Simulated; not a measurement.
# Bands by layer and vacuum level of trilayer ZrSeS, part 5 of 5

Aim: the bands that angle-resolved photoemission would see on trilayer ZrSeS, and the vacuum level.

DFT, LDA, plane-wave PAW, default files, scalar-relativistic (the session's first sound run).

So far, gap on the k-mesh (eV): step 2 (the crystal that the slab is cut from) 0.587.

**6. Constant-energy maps**

This step: DFT, LDA, plane-wave PAW, default files, scalar-relativistic.

Analysers record intensity over the zone at fixed energy, so the same weights are taken on a square grid of wave vectors.

Input file input.yaml:

```yaml
crystal:
  lattice:
    - [3.750023834, 0.0, 0.0]
    - [-1.875011917, 3.247615905, 0.0]
    - [0.0, 0.0, 30.4669296822]
  atoms:
    - { symbol: S, position: [0.3333333333, 0.6666666667, 0.7277272597] }
    - { symbol: Zr, position: [0.0, 0.0, 0.6842556384] }
    - { symbol: Se, position: [0.6666666667, 0.3333333333, 0.632606024] }
    - { symbol: S, position: [0.3333333333, 0.6666666667, 0.5475591502] }
    - { symbol: Zr, position: [0.0, 0.0, 0.5039188504] }
    - { symbol: Se, position: [0.6666666667, 0.3333333333, 0.452400638] }
    - { symbol: S, position: [0.3333333333, 0.6666666667, 0.3673105285] }
    - { symbol: Zr, position: [0.0, 0.0, 0.3236099035] }
    - { symbol: Se, position: [0.6666666667, 0.3333333333, 0.2721319253] }
kpoints:
  mp_grid: { grid: [12, 12, 1] }
scf:
  occupations: { method: fermi_dirac, width: 0.02 }
  n_extra_bands: 12
hamiltonian:
  xc: lda
  pseudopotentials: { kind: paw }
output:
  forces: true
  write_potential: true
  volumetric_format: []
  eigenstates:
    kpoints:
      - [0.2837982, -0.2621481, 0.0]
      - [0.3554184, -0.2979581, 0.0]
      - [0.4270386, -0.3337682, 0.0]
      - [0.4986587, -0.3695783, 0.0]
      - [-0.4297211, -0.4053884, 0.0]
      - [-0.3581009, -0.4411985, 0.0]
      # [... 113 more points ...]
      - [-0.0716202, 0.0358101, 0.0]
      - [0.0, 0.0, 0.0]
    e_range: [-3.0, 1.5]
    unfold:
      supercell_matrix: [[1, 0, 0], [0, 1, 0], [0, 0, 1]]
      layers:
        axis: 3
        edges: [0.140842, 0.341759, 0.430633, 0.569226, 0.658431, 0.859016]
efield:
  axis: 3
  dipole_correction: true
```

Run with:

```console
$ dft run input.yaml --threads 4 --pin off --max-ram 8192MiB --backend cpu --events-out ev --progress --plain --runs-dir out
```

Numbers of over 12 decimals in the logs are rounded to 6 here.

The log of the run:

```text
[...]
Crystal: 9 atoms, lattice volume = 371.046 Å³
Basis set: ecut = 420 eV, 7325 PW (Γ)
Bands: 63, of which v1, the nominal top of the filled ones, is band 51 counted from 1 (50 counted from 0)
Symmetry: 6 space group operations
[...]
k-points: 19 of 144 (time reversal used)
[...]
SCF iter   1: F=—  HF=-31003.651096 eV  |F-HF|=—  |Δ(HF+E_count)|=         —  Δρ=4.23e-3  dr2=1.03e-1  ethr=1.77e-3  p=0.036 e·Å  D=1.76e-2 V/Å  ΔV_dip=-0.54 eV  dr2_dipole=2.24e-3  V_vac-E_F(+/−)=5.35/5.88 eV  ⟨swp⟩=6.8  Hψ=4563  notcnv=0  defer=1
[...]
SCF iter  10: F=-31003.630396 eV  HF=-31003.630396 eV  |F-HF|=2.52e-8  |Δ(HF+E_count)|=   1.41e-8  Δρ=1.76e-6  dr2=4.92e-8  ethr=9.80e-11  p=0.013 e·Å  D=6.28e-3 V/Å  ΔV_dip=-0.19 eV  dr2_dipole=1.88e-9  V_vac-E_F(+/−)=5.56/5.75 eV  ⟨swp⟩=16.7  Hψ=9427  notcnv=0
SCF 1 converged in 10 iterations: F = -31003.630396 eV  dr2 = 4.92e-8
[...]
SCF converged after 10 iterations
Free energy (F): -31003.630396 eV
[...]
Internal energy: -31003.630396 eV  (E = F + TS)
E sigma→0 (E₀):  -31003.630396 eV
Fermi energy:    2.456948 eV
Dipole field:    D = 0.006234 V/Å  (p = 0.012784 e·Å, saw-weighted, corrected)
Work function:   Φ+ = 5.5619 eV   Φ− = 5.7518 eV
[...]
--- Forces (eV/Å), atoms counted from 1 ---
  atom   1  S      0.00000000    -0.00000000     0.09171817
  atom   2  Zr     0.00000000    -0.00000000     0.09870035
  atom   3  Se     0.00000000     0.00000000     0.02060896
  atom   4  S     -0.00000000    -0.00000000    -0.00540215
  atom   5  Zr     0.00000000    -0.00000000     0.00688940
  atom   6  Se     0.00000000     0.00000000    -0.00222970
  atom   7  S      0.00000000    -0.00000000    -0.01874194
  atom   8  Zr    -0.00000000    -0.00000000    -0.07169840
  atom   9  Se     0.00000000     0.00000000    -0.11963308
  max |Σ_I F_I| component: 2.12e-4 eV/Å
--- Band table (eV; the first three rows and the last of 19) ---
  k-point 0: bands = [... 47 lower, 1.9160, 2.0489, 2.0489, 2.1199, 3.1362, 3.1362, 3.1874, 3.1874, ... 8 higher]
  k-point 1: bands = [... 47 lower, 1.5708, 1.6771, 1.8232, 2.1335, 3.2174, 3.2846, 3.3530, 3.4092, ... 8 higher]
  k-point 2: bands = [... 47 lower, 1.2822, 1.4388, 1.5512, 1.9675, 3.1727, 3.2478, 3.3110, 3.9158, ... 8 higher]
  k-point 18: bands = [... 47 lower, 0.1822, 0.2395, 0.2854, 0.5361, 3.7333, 3.8012, 3.8705, 4.3947, ... 8 higher]
```

Elapsed: 90 s, on 4 threads of Arm Neoverse V2, shared host; peak memory 1.8 GiB.

This step gave:

* free energy: -31003.6304 eV
* Fermi energy: 2.457 eV
* gap on the k-mesh: 0.6402 eV
* ionisation potential, upper face: 5.884 eV
* upper vacuum level less the lowest empty level (Kohn–Sham affinity): 5.244 eV
* ionisation potential, lower face: 6.075 eV

A(k, E = -0.30 eV), top over kx and ky. Zero: valence-band maximum; centre [0, 0, 0]; axes [1, 0, 0], [0, 1, 0].

Ten even steps from '_' (0.05 eV⁻¹) to '@' (1.23 eV⁻¹):
```
..______________________________________..
..______________________________________..
..______________________________________..
..______________________________________..
..______________________________________..
..__________________..__________________..
__________________..::..__________________
____________....::------::....____________
____________..::--::--::--::..____________
____________..----==##==----..____________
____________..--::##@@##::--..____________
____________..----==##==----..____________
____________..::--::--::--::..____________
____________....::------::....____________
__________________..::..__________________
..__________________..__________________..
..______________________________________..
..______________________________________..
..______________________________________..
..______________________________________..
..______________________________________..
```
Columns: kx (Å⁻¹) from -1.2 to 1.2; rows upwards: ky (Å⁻¹) from -1.2 to 1.2.

A(k, E = -0.80 eV), top over kx and ky. Zero: valence-band maximum; centre [0, 0, 0]; axes [1, 0, 0], [0, 1, 0].

Ten even steps from '_' (0.08 eV⁻¹) to '@' (1.14 eV⁻¹):
```
++::::__________..::::::..__________::::++
++==..____________..::..____________..==++
++**..____________..::..____________..**++
++==..____________..::..____________..==++
++::::__________..::::::..__________::::++
--::::....____..----------..____....::::--
::::::::::::::++##++++++##++::::::::::::::
____....::::--++==++##++==++--::::....____
________::::++****%%%%%%****++::::________
________..==++++%%@@**@@%%++++==..________
________..++++==@@**--**@@==++++..________
________..==++++%%@@**@@%%++++==..________
________::::++****%%%%%%****++::::________
____....::::--++==++##++==++--::::....____
::::::::::::::++##++++++##++::::::::::::::
--::::....____..----------..____....::::--
++::::__________..::::::..__________::::++
++==..____________..::..____________..==++
++**..____________..::..____________..**++
++==..____________..::..____________..==++
++::::__________..::::::..__________::::++
```
Columns: kx (Å⁻¹) from -1.2 to 1.2; rows upwards: ky (Å⁻¹) from -1.2 to 1.2.

Levels are drawn here with a half width of 0.2 eV, so heights of A(k,E) don't compare between steps with other widths.

In the map at -0.30 eV the intensity peaks 0.00 Å⁻¹ from the map's centre (the map runs past the first zone), and 9 % of the points pass 30 % of that peak; the grid step of 0.12 Å⁻¹ is coarse against sharp contours.

**7. Another try**

In this try the input is made faulty on purpose, to show what that does.

This step: DFT, LDA, plane-wave PAW, default files, scalar-relativistic; changed: crystal.atoms[0].spin = 2.0, scf.max_iter = 60.

Input file input.yaml:

```yaml
crystal:
  lattice:
    - [3.750023834, 0.0, 0.0]
    - [-1.875011917, 3.247615905, 0.0]
    - [0.0, 0.0, 30.4669296822]
  atoms:
    - { symbol: S, position: [0.3333333333, 0.6666666667, 0.7277272597], spin: 2.0 }
    - { symbol: Zr, position: [0.0, 0.0, 0.6842556384] }
    - { symbol: Se, position: [0.6666666667, 0.3333333333, 0.632606024] }
    - { symbol: S, position: [0.3333333333, 0.6666666667, 0.5475591502] }
    - { symbol: Zr, position: [0.0, 0.0, 0.5039188504] }
    - { symbol: Se, position: [0.6666666667, 0.3333333333, 0.452400638] }
    - { symbol: S, position: [0.3333333333, 0.6666666667, 0.3673105285] }
    - { symbol: Zr, position: [0.0, 0.0, 0.3236099035] }
    - { symbol: Se, position: [0.6666666667, 0.3333333333, 0.2721319253] }
kpoints:
  mp_grid: { grid: [12, 12, 1] }
scf:
  occupations: { method: fermi_dirac, width: 0.02 }
  n_extra_bands: 12
  max_iter: 60
hamiltonian:
  xc: lda
  pseudopotentials: { kind: paw }
output:
  forces: true
  write_potential: true
  volumetric_format: []
  dos:
    projected: true
    de: 0.05
    e_range: [-30, 12]
    method: { smearing: { sigma: 0.12, scheme: gaussian } }
efield:
  axis: 3
  dipole_correction: true
```

The log of the run:

```text
Error: inconsistent input (magnetization.spin_polarized): false but per-atom `spin:`, `per_species`, `initial_magnetization`, `magnetic_field`, or `spin_locking` is set
```

The job ended after 0.02 s (4 threads; peak memory 0.031 GiB).

The run ended with an error.

The program's message: “Error: inconsistent input (magnetization.spin_polarized): false but per-atom `spin:`, `per_species`, `initial_magnetization`, `magnetic_field`, or `spin_locking` is set”

The change that led to it: crystal.atoms[0].spin = 2.0.

**8. What came out**

```json
{
  "ionisation potential": "5.88 eV (upper face; lower face 6.08 eV)",
  "electron affinity (Kohn–Sham)": "5.24 eV (slab's lowest empty level against the upper vacuum)",
  "Zr 4d centre of the filled part above −10 eV, from the plotted curve, middle": "-2.86 eV"
}
```

In words: The valence top of trilayer ZrSeS lies 5.88 eV (upper face; lower face 6.08 eV) below the vacuum and the lowest empty level 5.24 eV below the vacuum of the upper face. The gap on the path is indirect, from a point between K and Γ to M. At 21.2 eV the valence spectrum has its highest listed peaks within 10.4 eV at 1.5 eV (Se 4p), 2.3 eV (mixed, Se 4p leading) and 3.0 eV (mixed, Zr 4d leading). At 1486.7 eV the valence spectrum has its highest listed peaks within 13 eV at 1.5 eV (Se 4p), 2.2 eV (Se 4p), 3.0 eV (mixed, Se 4p leading), 3.7 eV (mixed, Se 4p leading) and 12.0 eV (mixed, S 3s leading), and the deeper Zr 4p line at 27.3 eV is higher still (without the spin–orbit splitting that a measurement shows). The shell named is the one with most of the intensity, cross sections included, not always the one with most states there. In the main run, from 1486.7 eV towards hard X-rays the Se 4s share grows by 16 points, as its cross section falls more slowly with photon energy than those of the shells it gains on. With r²SCAN, the ionisation potential moves from 5.88 to 5.91 eV. The structure comes from a computed Materials Project entry, not from a measurement. The in-plane lattice is the parent's, not this functional's own, and band edges are sensitive to such strain. The affinity uses the Kohn–Sham gap, which is too small, so the true affinity is lower and the true ionisation potential usually higher.

[Logs are printed without paths, hosts, clocks, repeated set-up lines and the standing remarks that a program may print on its own settings, such as how far it seeks lower states.]

[Hosts, paths, dates, database ids (printed as entryN), source tags and the programs' standing remarks are cut or masked in the printed files.]

[Maps of the electrostatic potential energy from the program leave out the sawtooth potential of an applied field or a dipole correction, so their vacuum need not be flat; work functions include it.]
